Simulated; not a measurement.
# Inequivalent k-points of a Γ-centred 5×5×4 mesh in α-quartz (SiO₂)

A band-structure program solves the electronic problem once for each inequivalent k-point, so the cost of a ground-state run is close to proportional to their number. For α-quartz, the phase of SiO₂ with space group P3₁21 and 9 atoms in the cell, that number can be found by hand before the run is started. The first attempt below contains an error in the symmetry, which is found and corrected further on.

## A first estimate

If R is an operation of the crystal's point group P, the crystal looks the same after R has acted, and the band energies obey

Eₙ(Rk) = Eₙ(k).

Fractional translations do not act on k, so the screw axes of P3₁21 count as plain rotations. Points that differ by a reciprocal-lattice vector are the same point, written k ≡ k′ below.

| quantity | symbol | value | unit | origin |
| --- | --- | --- | --- | --- |
| divisions along reciprocal vector 1 | n_1 | 5 | – | setting of the run |
| divisions along reciprocal vector 2 | n_2 | 5 | – | setting of the run |
| divisions along reciprocal vector 3 | n_3 | 4 | – | setting of the run |
| order of the point group | ∣P∣ | 6 | – | from the space group |
| order of the group acting on k (point group with k → −k added) | ∣G∣ | 12 | – | from the space group |
| mesh points with k ≡ −k | F(I) | 2 | – | 2 for each even division and 1 for each odd one, multiplied |

The mesh contains

N = n₁ n₂ n₃ = 5 × 5 × 4 = 100 points.

A point in a general position has as many images as the group has operations. Points on symmetry elements have fewer, so dividing N by the order of the group gives a lower bound on the number of inequivalent points. Quartz has no inversion centre, and its point group has 6 operations:

N/|P| = 100/6 = 16.7.

## A check on one point

If this division is right, two points with the same energies by symmetry must always be among each other's six images. In components along the reciprocal vectors, a threefold rotation and a twofold rotation of quartz act as

(k₁, k₂, k₃) → (k₂, −k₁ − k₂, k₃),

(k₁, k₂, k₃) → (k₂, k₁, −k₃).

Together they generate the whole point group. From the mesh point (1/5, 1/5, 1/4) they produce the in-plane pairs (1/5, 1/5), (1/5, −2/5) and (−2/5, 1/5), each with k₃ = 1/4 and k₃ = −1/4. The opposite point, (−1/5, −1/5, −1/4), is not among these six, even after reciprocal-lattice vectors are added.

Yet it has the same energies. In a non-magnetic crystal without spin-orbit coupling the Hamiltonian is real, so the complex conjugate of a Bloch state at k is a state of equal energy at −k:

Eₙ(−k) = Eₙ(k).

This is time reversal, and it needs no inversion centre. The first estimate left it out, and its wedge of one sixth of the zone is twice as large as necessary.

The group G that acts on k is therefore the point group with k → −k added, known as the Laue group. It has 12 operations, and the rough estimate becomes

N/|G| = 100/12 = 8.33.

## The exact count

To allow for the special points, count all pairs (R, k) for which Rk ≡ k. A point with m distinct images is left in place by |G|/m operations, so the m points of one set contribute |G| pairs together. Every set contributes the same amount, which gives Burnside's lemma:

N_irr = (1/|G|) Σ_R F(R),

where F(R) is the number of mesh points that R leaves in place. The lemma requires that every operation maps the mesh onto itself, as is the case for a Γ-centred mesh with n₁ = n₂.

One operation of each kind is enough to find F:

- **Mirror**, (−k₂, −k₁, k₃): the only condition is k₁ + k₂ ≡ 0, which leaves 5 × 4 = 20 points.
- **Twofold rotation**, (k₂, k₁, −k₃): k₁ ≡ k₂ and 2k₃ ≡ 0 leave 5 × 2 = 10 points.
- **Threefold rotation**: k₁ ≡ k₂ and 3k₁ ≡ 0. With five divisions only k₁ = k₂ = 0 qualifies, with 4 values of k₃.
- **Inversion**: 2k ≡ 0 leaves 1 × 1 × 2 = 2 points.
- **Threefold rotoinversion**, (−k₂, k₁ + k₂, −k₃): k₁ ≡ k₂ ≡ 0 and 2k₃ ≡ 0 leave 2 points.

The crystal itself has no mirror planes. Those of G are twofold rotations combined with k → −k.

operations of G on this mesh, gathered by kind and by the number of mesh points that each leaves in place (from the rotation matrices in the basis of the cell: F counts the solutions of (Rᵀ − 1)k = integer vector on the mesh):

| kind of operation | number of operations | fixed points F of each | product |
| --- | --- | --- | --- |
| identity | 1 | 100 | 100 |
| mirror | 3 | 20 | 60 |
| twofold rotation | 3 | 10 | 30 |
| threefold rotation | 2 | 4 | 8 |
| inversion | 1 | 2 | 2 |
| threefold rotoinversion | 2 | 2 | 4 |

The last column adds up to

Σ_R F(R) = 100 + 60 + 30 + 8 + 2 + 4 = 204,

and the number of inequivalent points is

N_irr = 204/12 = 17.

The faulty 16.7 lies next to this value by accident: the forgotten factor of two nearly cancels the neglect of the special points. A comparison of the two totals would not have exposed the error.

## What the symmetry saves

Against the full mesh, the saving is

N/N_irr = 100/17 = 5.88,

which is a share

η = 5.88/12 = 0.49

of the ideal factor |G|. If a displaced atom or a general strain removes all the rotations, time reversal alone remains, and the count rises to

N_TR = (N + F(I))/2 = (100 + 2)/2 = 51.

This triples the cost. Magnetic order can remove time reversal as well, and in the worst case all 100 points must be calculated.

## Against the program's own reduction

The reference is the number of points to which a density-functional program reduced the same mesh. The starting structure came from the Crystallography Open Database.

| quantity | by hand | reference | unit | hand value less reference |
| --- | --- | --- | --- | --- |
| irreducible k-points, against the number that the program reduced the mesh to | 17 | 17 (a) | – | 0 |
| rough estimate, against the same number | 8.33 | 17 (a) | – | −8.67 (−51 %) |

(a) Full calculation: unnamed code, DFT, PBE, plane-wave PAW, default files, scalar-relativistic, ground state.

The exact count agrees with the program. Since both rest on symmetry alone, the agreement supports the group used here, but says nothing about the accuracy of the energies or whether the mesh is dense enough.

The rough estimate is too low by 8.67, about half the true number, and the table of operations accounts for the whole miss. The identity alone gives N/|G|; the other operations add the rest. The mirrors contribute 60/12 = 5 points, the twofold rotations 2.5, and the remaining operations about 1.2.

The mirror term also shows when the rough division becomes useful. Each mirror fixes N/n₁ points, so the three together add a fraction 3/n₁ to the rough estimate. This is 0.6 for the present mesh and halves when the in-plane divisions are doubled. On a mesh as coarse as this one, N/|G| serves only as a lower bound.

Cost of the run (SCF and bands, PBE, SiO2, 9 atoms, k-mesh 5×5×4, cutoff 420 eV): 5.8 s of wall time on 4 threads of Arm Neoverse V1, shared host.
